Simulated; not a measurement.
# Sn_Si (−1) in a 54-atom cell of Si (Fd-3m), part 2 of 3

Aim: the structure, spin and electronic states of Sn_Si in Si (Fd-3m) with charge −1. The model is a cell of 54 host atoms with 1 Si taken out and 1 Sn put in.

Plane-wave PAW DFT, r2SCAN; relaxation and single points of a defect supercell at fixed charge in a uniform background.

So far: Set-up; Geometry, r2SCAN.

## (3) Single point on the relaxed structure

Level of this step: plane-wave PAW DFT, r2SCAN; single point of a charged defect supercell on the structure relaxed with r2SCAN.

The relaxed structure is kept and the sampling changed to a 2×2×2 shifted mesh. This run also reports how far each state near the gap is spread, and the spin density at the nuclei.

The sampling is now a 2×2×2 shifted mesh.

qm1_M1.point/input.yaml reads:

```yaml
crystal:
  checkpoint: "../qm1_M1.relax.run"
  host: checkpoint
total_charge: -1
basis:
  ecutwfc: 500
  xc_grid: 2
hamiltonian:
  xc: r2scan
kpoints:
  mp_grid: { grid: [2, 2, 2], shift: [0.5, 0.5, 0.5] }
magnetization:
  spin_polarized: true
  initial_magnetization: 1
  spin_locking: { lock_magnetization: hard }
scf:
  occupations: { method: fermi_dirac, width: 0.01 }
  max_iter: 80
output:
  forces: true
  eigenvalues: true
  charged_corrections:
    epsilon: 13.31
    static_epsilon: 13.31
    defect_position: [0.5, 0.5, 0.5]
  eigenstates: { localisation: true }
  populations: true
  efg: {}
  band_densities: [{ bands: [v1, v1] }, { bands: [c1, c1] }]
  write_density: true
  write_potential: true
  volumetric_format: npy
  elf: true
checkpoint:
  read: "../qm1_M1.relax.run"
  write: "../qm1_M1.point.run"
  compress: false
  write_wavefunctions: false
  write_every: 100000
```

The run is started by

```bash
dft run input.yaml --threads 4 --pin off --max-ram 6594MiB --backend cpu --events-out ev --progress --plain --runs-dir out
```

Numbers of over 12 decimals in the logs are rounded to 6 here.

The log of the run:

```text
[...]
crystal.checkpoint: the structure is that of <dir>, a `relax` run, at its step 4: its result, under r2scan at a charge of -1 e; 54 atoms read, 0 with a starting moment; crystal.structure_sha256 for this input is
Sn: output.efg is read without spin–orbit coupling, which moves field gradients at and beside such atoms by some per cent and up to a factor of two; PAW files take it under magnetization.noncollinear and magnetization.spin_orbit
[...]
Crystal: 54 atoms, lattice volume = 1088.897 Å³
Basis set: ecut = 500 eV, 27581 PW (Γ), exchange–correlation on 180×180×180 points (8 copies of the dense FFT grid, shifted against one another)
Bands: 168, of which v1, the nominal top of the filled ones, is band 114 counted from 1 (113 counted from 0)
Symmetry: 1 space group operations
[...]
k-points: 4 of 8 (time reversal used)
[...]
Stability of the state it starts from, as read at its close in the collinear treatment: not read, because the mixer in use, unlike msr1, does not test its closes by its own steps (another_mixer); its run was given moments
Starting moments: Σ|m| = 1 μB on 54 of 54 sites; this step starts from the density that it was given
[...]
SCF iter  12: F=-39901.217170 eV  HF=-39901.217170 eV  |F-HF|=7.64e-10  |Δ(HF+E_count)|=   1.31e-8  Δρ=4.16e-7 (↑4.16e-7 ↓4.12e-7)  dr2=8.51e-9  dr2_τ=1.70e-11  dr2_m=8.92e-11  M=1.000 μB ∫|m|=1.039 μB  ethr=1.09e-11  ⟨swp⟩=8.0  Hψ=6710  notcnv=0
SCF 1 converged in 12 iterations: F = -39901.217170 eV  dr2 = 8.51e-9
[...]
this state was not tested for a lower state beside it, because the mixer in use, unlike msr1, does not test its closes by its own steps (another_mixer; see scf.mixing.algorithm and scf.lower_state_search)
SCF converged after 12 iterations
Magnetization: 1.0000 μB (114.0000 up, 113.0000 down)
Absolute magnetization: 1.0398 μB (∫|ρ↑−ρ↓|, with the PAW one-centre terms)
[...]
Per-site moments (μB) at R_I (Å): [(0.00492134, 0.974589), (0.00582678, 0.971178), (0.00511542, 0.970588), [... 51 left out ...]
Free energy (F): -39901.217170 eV
[...]
Internal energy: -39901.215851 eV  (E = F + TS)
E sigma→0 (E₀):  -39901.216510 eV
Entropy (-TS):   -0.001320 eV (-0.024 meV/atom)
Fermi energy:    7.233231 (↑ 7.271029, ↓ 6.679966) eV
[...]
--- Forces (eV/Å), atoms counted from 1 ---
  atom   1  Si     0.03610992     0.03016703     0.03122774
  atom   2  Si     0.01156640     0.02419040     0.05343490
  [... 6 atoms left out ...]
  atom   9  Si     0.02316761     0.00098953     0.02932828
  [... 2 atoms left out ...]
  atom  12  Si    -0.01389626    -0.08623349    -0.06530034
  [... 8 atoms left out ...]
  atom  21  Si     0.00946651     0.01742841     0.03316259
  atom  22  Si    -0.03439763    -0.00835840    -0.01534016
  [... 1 atom left out ...]
  atom  24  Si    -0.06999536     0.00324750    -0.05300461
  atom  25  Si     0.03376516     0.04020164     0.00948702
  [... 1 atom left out ...]
  atom  27  Si     0.02638149     0.03160209     0.04204904
  atom  28  Sn    -0.02545920    -0.02537865    -0.01263980
  [... 1 atom left out ...]
  atom  30  Si    -0.00832717     0.00231180     0.01966183
  [... 13 atoms left out ...]
  atom  44  Si    -0.04501158    -0.05429569    -0.01103964
  [... 10 atoms left out ...]
  max |Σ_I F_I| component: 1.18e-3 eV/Å
--- PAW observables at the nuclei: V_zz in 10²¹ V/m², potentials from the cell's mean, atoms counted from 1 ---
  [... 16 lines on atoms farther from the defect left out ...]
  atom   9  Si V_zz =    +0.402933   η = 0.4320   by run symmetry: allowed
            electrostatic potential = -1358.316323 V   contact ρ = 12789.157382 e/Å³   contact ρ_s (e/Å³): all electrons +0.132723, valence +0.128436
  [... 4 lines on atoms farther from the defect left out ...]
  atom  12  Si V_zz =    +0.402066   η = 0.7549   by run symmetry: allowed
[...]
atom  21  Si V_zz =    +0.415894   η = 0.4319   by run symmetry: allowed
[...]
atom  22  Si V_zz =    -0.335238   η = 0.3682   by run symmetry: allowed
[...]
atom  24  Si V_zz =    +0.421884   η = 0.7458   by run symmetry: allowed
[...]
atom  25  Si V_zz =    +0.430240   η = 0.3759   by run symmetry: allowed
[...]
atom  27  Si V_zz =    +0.653450   η = 0.0109   by run symmetry: allowed
[...]
atom  28  Sn V_zz =    +0.844465   η = 0.0412   by run symmetry: allowed
[...]
atom  30  Si V_zz =    +0.239835   η = 0.7927   by run symmetry: allowed
[...]
atom  44  Si V_zz =    +0.433284   η = 0.7665   by run symmetry: allowed
[...]
--- Charged-cell corrections in eV (Makov–Payne, q = -1.000 e, ε = 13.310) ---
[...]
E_corr1          = +0.151864  (monopole, q²α_M/2εL)
[...]
--- Band table (eV; the first three rows and the last of 8) ---
[...]
[... further k-points left out ...]
--- Löwdin populations: 54 sites ---
  site symbol       q [e]    m [muB]
     0     Si      3.9806     0.0161
     1     Si      3.9760     0.0190
  [... 6 atoms left out ...]
     8     Si      4.0410     0.0145
  [... 2 atoms left out ...]
    11     Si      3.9709     0.0137
  [... 8 atoms left out ...]
    20     Si      4.0409     0.0146
    21     Si      3.9721     0.0158
  [... 1 atom left out ...]
    23     Si      3.9710     0.0137
    24     Si      4.0406     0.0146
  [... 1 atom left out ...]
    26     Si      4.0415     0.0183
    27     Sn     13.7815     0.0118
  [... 1 atom left out ...]
    29     Si      3.9724     0.0167
  [... 13 atoms left out ...]
    43     Si      3.9709     0.0138
  [... 10 atoms left out ...]
  spilling = 0.010060 (of n_electrons = 227.000000)
--- Band densities, each state counted as filled ---
  window                                       electrons  max residual (eV)  cut levels
  bands: [v1, v1]                    1.000000 + 1.000000             2.6e-4           0
  bands: [c1, c1]                    1.000000 + 1.000000             2.5e-4           0
```

Run time: 4.2 min. Hardware: 4 threads of Arm Neoverse V2, shared host; peak memory 5.5 GiB.

Under r2SCAN at a 2×2×2 shifted mesh the largest force component on this structure is 0.17 eV/Å, so it isn't at rest in these settings.

States next to the filling edge at the first k-point, on the run's own zero (eigenstates.tsv). The participation number counts the atoms that a state is spread over, of 54; bands count from 0.

```tsv
spin	band	energy (eV)	occupation	participation	largest share on	share
down	107	5.239	1.00	42.7	Si19	0.04
down	108	5.424	1.00	41.0	Si27	0.06
down	109	5.513	1.00	39.8	Si9	0.06
down	110	5.513	1.00	39.8	Si25	0.06
down	111	6.141	1.00	47.1	Sn28	0.04
down	112	6.142	1.00	47.1	Si25	0.05
down	113	7.298	0.00	53.7	Si17	0.02
down	114	7.339	0.00	53.3	Si54	0.02
down	115	7.341	0.00	53.3	Si54	0.02
down	116	7.640	0.00	47.3	Si36	0.03
down	117	7.642	0.00	46.5	Si29	0.03
up	108	5.408	1.00	41.1	Si27	0.06
up	109	5.503	1.00	40.2	Si9	0.06
up	110	5.504	1.00	40.2	Si25	0.06
up	111	6.133	1.00	47.2	Sn28	0.04
up	112	6.133	1.00	47.1	Si25	0.05
up	113	7.244	0.94	53.7	Si17	0.02
up	114	7.304	0.04	53.3	Si54	0.02
up	115	7.306	0.03	53.3	Si54	0.02
up	116	7.589	0.00	41.7	Si1	0.03
up	117	7.605	0.00	46.3	Si43	0.03
up	118	7.607	0.00	46.4	Si31	0.03
```

Löwdin populations of the atoms near the centre, and their excess over far atoms of the same element, which can also hold differences between inequivalent host sites (the log counts sites from 0):

```tsv
atom	distance from the centre (Å)	electrons	excess
Sn28	0.00	13.782	-
Si27	2.51	4.041	0.065
Si21	2.51	4.041	0.065
Si9	2.52	4.041	0.065
Si25	2.52	4.041	0.064
Si24	3.87	3.971	-0.005
Si30	3.87	3.972	-0.004
Si12	3.87	3.971	-0.005
```

The atoms' spheres hold 0.25 of the 1 μB, none over 0.01 μB.

Contact couplings A = (2/3) μ0 ge μB gN μN ρs / (2S h), for each element's most abundant magnetic isotope:

```tsv
atom	isotope	distance from the centre (Å)	contact spin density (e/Å³)	A (MHz)
Sn28	119Sn	0.00	0.960	-238.5
Si2	29Si	6.67	0.222	-29.2
Si1	29Si	7.07	0.211	-27.8
Si53	29Si	7.07	0.187	-24.6
Si54	29Si	6.67	0.183	-24.1
Si27	29Si	2.51	0.182	-24.0
Si50	29Si	5.45	0.165	-21.8
Si42	29Si	5.45	0.158	-20.8
Si18	29Si	5.45	0.156	-20.5
Si38	29Si	5.45	0.148	-19.5
```

Valence density in the ac plane at fractional y = 0.500, through the centre, with atoms of Si and Sn within 0.45 Å of it. It is the smooth field of the valence electrons, not physical close to the nuclei.

Ten steps, logarithmic in the rise over the least value, from '_' (0 e/Å³) to '@' (12 e/Å³), each cell a mean:
```
::..........::::::::::::........::::::::::::..........::::::::::
::::::::::::::::::::::::::::::::::::::::::::::::::::::::::::::::
::------::::----::::::::----::::::----::::::::----::::------::::
..::::::..__::--::::..::::::::..__::--::::..::::--::__..::::::..
__....::::....::::....__....::::....::::........::::....::::::..
______..::::----::..________..::::----::..________..::----::::..
________..::----::..__________..::----::..__________..::----::..
..______....::::::::..__________..::::::::..________..::::::::..
::..........::::::::::............::::::::::..........::::::::::
::::::::::::::::::::::::::--------::::::::::::::::::::::::::::::
::------::::----::::::::--==**##**==--::::::::----::::------::::
..::::::..__::--::::....::==##@@@@%%==::....::::--::__..::--::::
__....::::....::::....__..::==##@@%%**--....__..::::....::::::..
______..::::----::..________::--++**++--..________..::----::::..
________..::::--::..__________..::----::..__________..::----::..
..________..::::::::..__________..::::::::..________..::::::::..
::..........::::::::::............::::::::::..........::::::::::
::::::::::::::::::::::::::::::::::::::::::::::::::::::::::::::::
::------::::----::::::::----::::::----::::::::----::::------::::
..::::::..__::--::::..::::--::....::--::::::::::--::__..::::::..
__....::::....::::....__..::::::....::::........::::....::::::..
______..::::----::..________..::::--::::..______....::----::::..
________..::::--::::..________..::----::..__________..::----::..
..________..::::::::..________....::::::::..________..::::::::..
```
Columns run along a (11.5 Å), rows up along c (11.5 Å). Atoms in or near the plane, at fractional coordinates: Si at (0.17, 0.17), Si at (0.16, 0.50), Si at (0.16, 0.84), Si at (0.50, 0.16), Sn at (0.50, 0.50), Si at (0.50, 0.84), Si at (0.84, 0.16), Si at (0.84, 0.50), Si at (0.83, 0.83).

ELF in the ac plane at fractional y = 0.500, through the centre, with atoms of Si and Sn within 0.45 Å of it. It is the smooth field of the valence electrons, not physical close to the nuclei.

Values, 13 rows by 16 columns, each cell a mean:
```
0.72 0.55 0.60 0.73 0.55 0.69 0.62 0.53 0.74 0.61 0.62 0.68 0.49 0.68 0.68 0.56
0.80 0.78 0.40 0.78 0.77 0.71 0.87 0.45 0.64 0.84 0.66 0.86 0.61 0.50 0.85 0.69
0.30 0.49 0.43 0.45 0.59 0.32 0.45 0.45 0.43 0.57 0.39 0.36 0.50 0.42 0.51 0.52
0.11 0.12 0.59 0.87 0.69 0.19 0.06 0.32 0.79 0.84 0.44 0.07 0.21 0.71 0.88 0.59
0.52 0.34 0.54 0.67 0.61 0.57 0.33 0.32 0.61 0.65 0.59 0.50 0.33 0.58 0.68 0.61
0.85 0.75 0.52 0.85 0.69 0.75 0.43 0.20 0.36 0.70 0.66 0.86 0.64 0.61 0.86 0.64
0.51 0.67 0.35 0.44 0.64 0.44 0.39 0.13 0.04 0.33 0.47 0.53 0.55 0.34 0.56 0.63
0.11 0.21 0.60 0.79 0.64 0.17 0.13 0.31 0.31 0.36 0.30 0.08 0.30 0.71 0.78 0.52
0.34 0.18 0.42 0.74 0.73 0.45 0.19 0.26 0.62 0.74 0.55 0.22 0.20 0.56 0.77 0.67
0.82 0.68 0.61 0.82 0.59 0.75 0.77 0.53 0.77 0.67 0.61 0.78 0.57 0.72 0.77 0.57
0.68 0.75 0.35 0.61 0.77 0.62 0.81 0.42 0.50 0.80 0.63 0.78 0.61 0.39 0.73 0.69
0.17 0.33 0.52 0.60 0.57 0.21 0.26 0.49 0.57 0.61 0.36 0.22 0.42 0.53 0.61 0.49
0.19 0.10 0.45 0.83 0.78 0.32 0.09 0.30 0.76 0.84 0.48 0.11 0.15 0.61 0.86 0.67
```
Columns run along a (11.5 Å), rows up along c (11.5 Å). Atoms in or near the plane, at fractional coordinates: Si at (0.17, 0.17), Si at (0.16, 0.50), Si at (0.16, 0.84), Si at (0.50, 0.16), Sn at (0.50, 0.50), Si at (0.50, 0.84), Si at (0.84, 0.16), Si at (0.84, 0.50), Si at (0.83, 0.83).

Electrostatic potential energy in the ac plane at fractional y = 0.500, through the centre, with atoms of Si and Sn within 0.45 Å of it. With pseudopotentials it is smooth inside the atoms' cores, unlike the true potential.

Ten even steps from '0' (-53 eV) to '9' (10 eV), each cell a mean:
```
99999998778999999877789999998778
89877898767898778887689987888767
88742368888887323788888863258888
99840015899997300269999861004899
99973003799999620148999985101689
99998656899999986568999998755789
99999988999999999889999999988899
99999988899999999988899999998889
99999987789999999987789999998778
89887888778987778887788987888767
88742368888986787788889863257888
99840016899987899878999962003799
99973003799998789977999985101589
99998646899999877767999999755789
99999988999999998888999999998899
99999998889999999989999999998889
99999998778999999988899999998778
89887898767898888987789987888767
88852368888887424788888863358888
99840015899997300279999861003799
99973003799999620048999985101689
99998655799999975468999998755789
99999988899999999889999999988899
99999998899999999888999999998889
```
Columns run along a (11.5 Å; values clipped at the 3rd and 97th percentile), rows up along c (11.5 Å). Atoms in or near the plane, at fractional coordinates: Si at (0.17, 0.17), Si at (0.16, 0.50), Si at (0.16, 0.84), Si at (0.50, 0.16), Sn at (0.50, 0.50), Si at (0.50, 0.84), Si at (0.84, 0.16), Si at (0.84, 0.50), Si at (0.83, 0.83).

[end of part 2 of 3]

[Logs are printed without paths, hosts, clocks, repeated set-up lines and the standing remarks that a program may print on its own settings, such as how far it seeks lower states.]

[Hosts, paths, dates, database ids (printed as entryN), source tags and the programs' standing remarks are cut or masked in the printed files.]

[A defect's name tells the site on which it was built; relaxed atoms can leave that site.]

[For some hosts the program warned that the k-mesh of the response run may be too coarse for force constants and the static dielectric constant; such warnings are not shown here.]
